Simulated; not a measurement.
# BaMn2P2: how far a computed U hangs on its recipe

Wanted: U for Mn in BaMn2P2 without fitting to experiment, with its cost and its spread between recipes.

Main program and level: unnamed code; functionals named at each step; plane waves, collinear spin, no spin–orbit coupling.

This is a report of a sequence of runs, with most program output left out.

In doubt: warnings of the run leave room for a lower electronic state (in some of the runs), so energies may not be the lowest and differences between runs may mislead.

## (1) The starting structure

It takes space group I4/mmm (No. 139, tetragonal). The conventional cell has a = 4.037 Å, b = 4.037 Å, c = 13.061 Å, α = 90.00°, β = 90.00°, γ = 90.00°. Nearest to Ba lie 8 P at 3.41 Å. Nearest to Mn lie 4 P at 2.46 Å. P has 4 Mn at 2.46 Å and 4 Ba at 3.41 Å nearest. Farther neighbours are not listed.

Coordinates:

```cif
data_structure
_symmetry_space_group_name_H-M 'P 1'
_symmetry_Int_Tables_number 1
_cell_length_a 7.1271
_cell_length_b 7.1271
_cell_length_c 7.1271
_cell_angle_alpha 147.096
_cell_angle_beta 147.096
_cell_angle_gamma 47.222
_cell_volume 106.43
loop_
_atom_site_label
_atom_site_type_symbol
_atom_site_fract_x
_atom_site_fract_y
_atom_site_fract_z
_atom_site_occupancy
Ba1 Ba 0.00000 0.00000 0.00000 1
Mn2 Mn 0.75000 0.25000 0.50000 1
Mn3 Mn 0.25000 0.75000 0.50000 1
P4 P 0.35700 0.35700 0.00000 1
P5 P 0.64300 0.64300 0.00000 1
```

## (2) The magnetic state

The response depends on the magnetic state, so a state is chosen first.

2 starts were run under PBE; the lowest per atom is taken, and its run is shown. Energies are taken at zero occupation width.

Input file input.yaml:

```yaml
crystal:
  lattice:
    - [-2.0185, 2.0185, 6.5305]
    - [2.0185, -2.0185, 6.5305]
    - [2.0185, 2.0185, -6.5305]
  atoms:
    - { symbol: Ba, position: [0.0, 0.0, 0.0] }
    - { symbol: Mn, position: [0.75, 0.25, 0.5], spin: 3.5 }
    - { symbol: Mn, position: [0.25, 0.75, 0.5], spin: -3.5 }
    - { symbol: P, position: [0.357, 0.357, 0.0] }
    - { symbol: P, position: [0.643, 0.643, 0.0] }
magnetization:
  spin_polarized: true
kpoints:
  mp_grid: { grid: [10, 10, 10] }
hamiltonian:
  xc: pbe
scf:
  occupations: { method: fermi_dirac, width: 0.09 }
output:
  eigenvalues: true
  write_density: true
  write_potential: true
  elf: true
  volumetric_format: npy
```

Command:

```console
$ dft run input.yaml --threads 4 --pin off --max-ram 8192MiB --backend cpu --events-out ev --progress --plain --runs-dir out
```

It took 87 s on 4 threads of Arm Neoverse N1, shared host; peak memory 0.85 GiB.

```tsv
start	atoms	final state	energy (meV an atom)
parallel ++	5	ferromagnetic	146.9
compensated +−	5	antiferromagnetic	0.0
```

Spin moment in the sphere by atom:

```tsv
atom	spin moment in the sphere (μB)
Ba1	0.00
Mn2	3.28
Mn3	-3.28
P4	0.00
P5	0.00
```

Spin density of the compensated +− start:

Spin density in the ac plane of the conventional cell at fractional y = 0.000, with atoms of Ba and Mn and P within 0.2 Å of it.

Ten even steps from '0' (-4.8 e/Å³) to '9' (4.8 e/Å³), each cell a mean:
```
55555555555555
55555555555555
55555555555555
55555555555555
55555555555555
55555689755555
55555578655555
54455555555445
54444555554444
54444555544445
55545555555555
55555555555555
55555555555555
55555555555555
55555555555555
55555444445555
55554444444555
55444310244445
55444421344445
55444444444445
55544444444455
55555555555555
55555555555555
55555555555555
```
Columns run along a (4.0 Å), rows up along c (13.1 Å), edges of the conventional cell, whose origin can differ from the input's. Atoms in or near the plane, at fractional coordinates: Ba at (0.00, 0.00), Mn at (0.50, 0.75), Mn at (0.50, 0.25), P at (0.00, 0.36), P at (0.00, 0.64).

## (3) PBE

A run without U, to see what the plain functional makes of this start.

Input file input.yaml:

```yaml
crystal:
  lattice:
    - [-2.0185, 2.0185, 6.5305]
    - [2.0185, -2.0185, 6.5305]
    - [2.0185, 2.0185, -6.5305]
  atoms:
    - { symbol: Ba, position: [0.0, 0.0, 0.0] }
    - { symbol: Mn, position: [0.75, 0.25, 0.5], spin: 3.6 }
    - { symbol: Mn, position: [0.25, 0.75, 0.5], spin: -3.6 }
    - { symbol: P, position: [0.357, 0.357, 0.0] }
    - { symbol: P, position: [0.643, 0.643, 0.0] }
magnetization:
  spin_polarized: true
kpoints:
  mp_grid: { grid: [11, 11, 11] }
hamiltonian:
  xc: pbe
scf:
  occupations: { method: fermi_dirac, width: 0.1 }
output:
  eigenvalues: true
```

It took 82 s on 4 threads; peak memory 0.93 GiB.

This step gave:

```yaml
magnetization: 0 μB
final_state: antiferromagnetic
largest_moment: 3.279 μB
```

## (4) PBE, one cell

The cheapest recipe shifts the site in the one cell.

Edit input.yaml of step 3 so:

```diff
@@ -14,5 +14,8 @@
 kpoints:
-  mp_grid: { grid: [11, 11, 11] }
+  mp_grid: { grid: [10, 10, 10] }
 hamiltonian:
   xc: pbe
+  hubbard:
+    sites: [{ species: Mn, l: d, u_eff: linear-response }]
+    projectors: ortho-atomic
 scf:
```

Elapsed: 5.1 min, on 4 threads; peak memory 0.99 GiB; 20 min of CPU time.

Bare and screened response, and U:

```tsv
site	electrons	χ₀ (1/eV)	χ (1/eV)	U (eV)
Mn2	5.768	-0.6453	-0.1737	4.14
Mn3	5.768	-0.6453	-0.1737	4.14
```

For Mn2 the on-site elements alone give 1/χ₀ − 1/χ = 4.21 eV, the inverses of the full matrices 3.94 eV, and the program reports 4.14 eV, after an interpolation towards a dense mesh that it makes on unshifted meshes and on single cells of several shells. The state, moments and gap printed next belong to the closing SCF at this U.

This step gave:

```
magnetization  : 0 μB
final state    : antiferromagnetic
largest moment : 4.05 μB
```

U on Mn is 4.14 eV. All images of the site are shifted together here, so the value is not converged.

## (5) PBE, q-mesh 2×2×2

A mesh of wavevectors stands for a supercell in which the shifted site is farther from its images.

Edit input.yaml of step 4 so:

```diff
@@ -20,2 +20,3 @@
     projectors: ortho-atomic
+    lr: { qmesh: [2, 2, 2] }
 scf:
```

Elapsed: 14 min, on 4 threads; peak memory 3.8 GiB.

Site by site:

```tsv
site	electrons	χ₀ (1/eV)	χ (1/eV)	U (eV)
Mn2	5.768	-0.7867	-0.1822	4.19
Mn3	5.768	-0.7867	-0.1822	4.19
```

For Mn2 the on-site elements alone give 1/χ₀ − 1/χ = 4.22 eV, the inverses of the full matrices 4.18 eV, and the program reports 4.19 eV, after an interpolation towards a dense mesh that it makes on unshifted meshes and on single cells of several shells. The state, moments and gap printed next belong to the closing SCF at this U.

Read from the output:

```yaml
magnetization: 0 μB
final_state: antiferromagnetic
largest_moment: 4.055 μB
```

U on Mn is 4.19 eV here against 4.14 eV (+1 %) in the run that differs in the way the response is sampled alone (PBE, one cell), at 2.7 times its CPU time.

## (6) PBE, shifted q-mesh 2×2×2

A mesh of wavevectors stands for a supercell in which the shifted site is farther from its images; shifted off q = 0, it leaves out the wavevector at which all images move together.

Edit input.yaml of step 5 so:

```diff
@@ -14,3 +14,3 @@
 kpoints:
-  mp_grid: { grid: [10, 10, 10] }
+  mp_grid: { grid: [12, 12, 12] }
 hamiltonian:
@@ -20,3 +20,3 @@
     projectors: ortho-atomic
-    lr: { qmesh: [2, 2, 2] }
+    lr: { qmesh: [2, 2, 2], qmesh_shift: [0.5, 0.5, 0.5] }
 scf:
```

Run time: 25 min. Hardware: 4 threads; peak memory 4.7 GiB; 1.6 h of CPU time.

The response of each shell:

```tsv
site	electrons	χ₀ (1/eV)	χ (1/eV)	U (eV)
Mn2	5.768	-0.7973	-0.1822	4.23
Mn3	5.768	-0.7973	-0.1822	4.23
```

For Mn2 the on-site elements alone give 1/χ₀ − 1/χ = 4.23 eV, the inverses of the full matrices 4.23 eV, and the program reports 4.23 eV. The state, moments and gap printed next belong to the closing SCF at this U.

This step gave:

```yaml
magnetization: 0 μB
final_state: antiferromagnetic
largest_moment: 4.058 μB
```

U on Mn is 4.23 eV here against 4.19 eV (+0.8 %) in the run that differs in the way the response is sampled and in its k-mesh (PBE, q-mesh 2×2×2), at 1.8 times its CPU time. Only one of the two values carries the program's interpolation, which is part of the difference.

## (7) PBE, one cell, self-consistent

The one-shot value comes from a state without U, which may be far from the corrected one. Cycling feeds each U back until it stands.

input.yaml, the sections that differ from step 6:

```yaml
kpoints:
  mp_grid: { grid: [10, 10, 10] }
hamiltonian:
  xc: pbe
  hubbard:
    sites: [{ species: Mn, l: d, u_eff: self-consistent }]
    projectors: ortho-atomic
    lr: { max_cycles: 12 }
# crystal, magnetization, scf, output: as in step 6
```

Run time: 13 min. Hardware: 4 threads; peak memory 0.99 GiB; 50 min of CPU time.

U by cycle:

```tsv
cycle	U put in (eV)	largest change (eV)
1	0	4.1
2	4.14	0.29
3	3.85	0.030
4	3.88	0.0032
```

Site by site:

```tsv
site	electrons	χ₀ (1/eV)	χ (1/eV)	U (eV)
Mn2	5.490	-0.2288	-0.1211	3.88
Mn3	5.490	-0.2288	-0.1211	3.88
```

For Mn2 the on-site elements alone give 1/χ₀ − 1/χ = 3.89 eV, the inverses of the full matrices 3.85 eV, and the program reports 3.88 eV, after an interpolation towards a dense mesh that it makes on unshifted meshes and on single cells of several shells. The state, moments and gap printed next belong to the closing SCF at this U.

Numbers from this step:

```
magnetization  : 0 μB
final state    : antiferromagnetic
largest moment : 4.024 μB
```

U on Mn is 3.88 eV here against 4.14 eV (-6 %) in the run that differs in self-consistency alone (PBE, one cell), at 2.5 times its CPU time. Both come from one cell, whose images are shifted too.

## (8) PBE, q-mesh 2×2×2, atomic projectors

The orbitals on which electrons are counted define U, so another set of projectors gives another number.

Edit input.yaml of step 7 so:

```diff
@@ -18,5 +18,5 @@
   hubbard:
-    sites: [{ species: Mn, l: d, u_eff: self-consistent }]
-    projectors: ortho-atomic
-    lr: { max_cycles: 12 }
+    sites: [{ species: Mn, l: d, u_eff: linear-response }]
+    projectors: atomic
+    lr: { qmesh: [2, 2, 2] }
 scf:
```

Elapsed: 14 min, on 4 threads; peak memory 3.7 GiB.

Site by site:

```tsv
site	electrons	χ₀ (1/eV)	χ (1/eV)	U (eV)
Mn2	6.126	-0.8012	-0.2250	3.18
Mn3	6.126	-0.8012	-0.2250	3.18
```

For Mn2 the on-site elements alone give 1/χ₀ − 1/χ = 3.20 eV, the inverses of the full matrices 3.17 eV, and the program reports 3.18 eV, after an interpolation towards a dense mesh that it makes on unshifted meshes and on single cells of several shells. The state, moments and gap printed next belong to the closing SCF at this U.

Read from the output:

```yaml
magnetization: 0 μB
final_state: antiferromagnetic
largest_moment: 3.903 μB
```

U on Mn is 3.18 eV here against 4.19 eV (-24 %) in the run that differs in the projectors alone (PBE, q-mesh 2×2×2), at 0.99 times its CPU time.

## (9) PBE, q-mesh 2×2×2, k-point spacing 0.4 1/Å

A mesh of wavevectors stands for a supercell in which the shifted site is farther from its images. Changed on purpose: k-point spacing 0.4 1/Å.

Edit input.yaml of step 8 so:

```diff
@@ -14,3 +14,3 @@
 kpoints:
-  mp_grid: { grid: [10, 10, 10] }
+  mp_grid: { grid: [6, 6, 6] }
 hamiltonian:
@@ -19,3 +19,3 @@
     sites: [{ species: Mn, l: d, u_eff: linear-response }]
-    projectors: atomic
+    projectors: ortho-atomic
     lr: { qmesh: [2, 2, 2] }
```

Elapsed: 3.8 min, on 4 threads; peak memory 1.2 GiB.

The run finished with changed settings (spacing = 0.4); it serves as a test.

It printed U = 4.19 eV for Mn.

## (10) PBE, q-mesh 2×2×2, self-consistent

input.yaml, the sections that differ from step 9:

```yaml
kpoints:
  mp_grid: { grid: [10, 10, 10] }
hamiltonian:
  xc: pbe
  hubbard:
    sites: [{ species: Mn, l: d, u_eff: self-consistent }]
    projectors: ortho-atomic
    lr: { qmesh: [2, 2, 2], max_cycles: 10 }
# crystal, magnetization, scf, output: as in step 9
```

It took 18 min on 4 threads; peak memory 3.9 GiB.

The run was stopped unfinished when the time set aside for it ran out, so what it printed is not taken as a result.

## (11) All values together

```tsv
run	k-mesh	state of the response	U(Mn) (eV)	largest moment at that U (μB)	CPU time
PBE	11×11×11	-	0	3.28	5.4 min
PBE, one cell	10×10×10	chosen order	4.14	4.05	20 min
PBE, q-mesh 2×2×2	10×10×10	chosen order	4.19	4.05	54 min
PBE, shifted q-mesh 2×2×2	12×12×12	chosen order	4.23	4.06	1.6 h
PBE, one cell, self-consistent	10×10×10	chosen order	3.88	4.02	50 min
PBE, q-mesh 2×2×2, atomic projectors	10×10×10	chosen order	3.18	3.90	54 min
```

## (12) Results

| Item | Value |
| --- | --- |
| U(Mn), one-shot value on the finest mesh | 4.23 eV |
| U(Mn), self-consistent (one cell) | 3.88 eV |
| range of U(Mn) over these recipes | 3.18 to 4.23 eV |

**Reading.** Linear response puts U for Mn in BaMn2P2 at 4.2 eV (PBE, shifted q-mesh 2×2×2), and the recipes tried spread from 3.2 to 4.2 eV. The cheapest one-shot value (PBE, one cell) is 4.14 eV and that on the finest mesh (PBE, shifted q-mesh 2×2×2) 4.23 eV, -2 % apart, at 4.8 times the CPU time. Iterating U to self-consistency took 4 cycles and ends at 3.88 eV, against 4.14 eV in one shot on the same sampling. The magnetic states on which the responses were measured: chosen order; 2 starts finished among the 2 run to choose the order.

1 further run of the session is left out of this account and of its counts and ranges: runs hit by known faults of a program or its files, repeats, responses too ill-conditioned to give a U, cells squeezed past sense, harmless faults, or fits whose shells could not be counted again from the structure.

[Logs and program files are shortened in this print: banners, set-up blocks, solver, clock and traceback lines can be left out without a mark of their own.]

[Logs are printed without paths, hosts, clocks, repeated set-up lines and the standing remarks that a program may print on its own settings, such as how far it seeks lower states.]

[Hosts, paths, dates, database ids (printed as entryN), source tags and the programs' standing remarks are cut or masked in the printed files.]

[Where a cell is said to come from a database of computed structures, the database is the Materials Project.]
